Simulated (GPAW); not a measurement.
Entries from a set of simulations; values are calculated unless marked as measured.

## Dielectric function and optical constants of BaF2 (Frankdicksonite)

It takes space group Fm-3m (No. 225, cubic). The conventional cell has a = 6.200 Å, b = 6.200 Å, c = 6.200 Å, α = 90.00°, β = 90.00°, γ = 90.00°. Ba has 8 F at 2.68 Å nearest. Nearest to F lie 4 Ba at 2.68 Å. Farther neighbours and most contacts between anions are not listed.

```
method                                                                                           : DFT, PBE, plane-wave PAW (GPAW data sets), scalar-relativistic, RPA, optical limit (and 2 further levels or steps)
program                                                                                          : GPAW 26.7.0
settings of one run                                                                              : response mesh 8×8×8, line width 0.12 eV, local field cutoff 50 eV, cutoff 550 eV, RPA kernel
cost                                                                                             : 3 runs, 2.5 min in all on 1 thread of Arm Neoverse N1, shared host (the runs of this entry)
notes                                                                                            : In this version of GPAW the matrix elements of the optical limit are incomplete, which can lower ε − 1 by up to a tenth where first-row anions or d states rule, and shift it by more in d metals. Excitons and phonon-assisted transitions are missing; PBE gaps are as a rule too small, which pulls the onset down and ε∞ up. Distinct maxima of Im ε, read by a parabola through the highest points, lie at 9.80 eV (4.0), 10.56 eV (3.2) and 11.91 eV (2.5). Spin-orbit coupling is left out although heavy atoms are present.
electronic dielectric constant ε∞, mean over x, y and z (by symmetry where fewer were run) (RPA) : 2.25
main peak of Im epsilon, first axis                                                              : 9.80 eV
```

At this level (PBE, RPA) BaF2 has ε∞ = 2.25 and n = 1.50 at 1550 nm, and Im ε peaks at 9.8 eV. On the mesh the gap is 6.78 eV and the least direct gap 6.87 eV, so on this mesh the band edges lie at different points.

[Machine, clock and banner lines and Python warnings are left out of the logs.]

[Logs are printed without paths, hosts, clocks, repeated set-up lines and the standing remarks that a program may print on its own settings, such as how far it seeks lower states.]

[Hosts, paths, dates, database ids (printed as entryN), source tags and the programs' standing remarks are cut or masked in the printed files.]
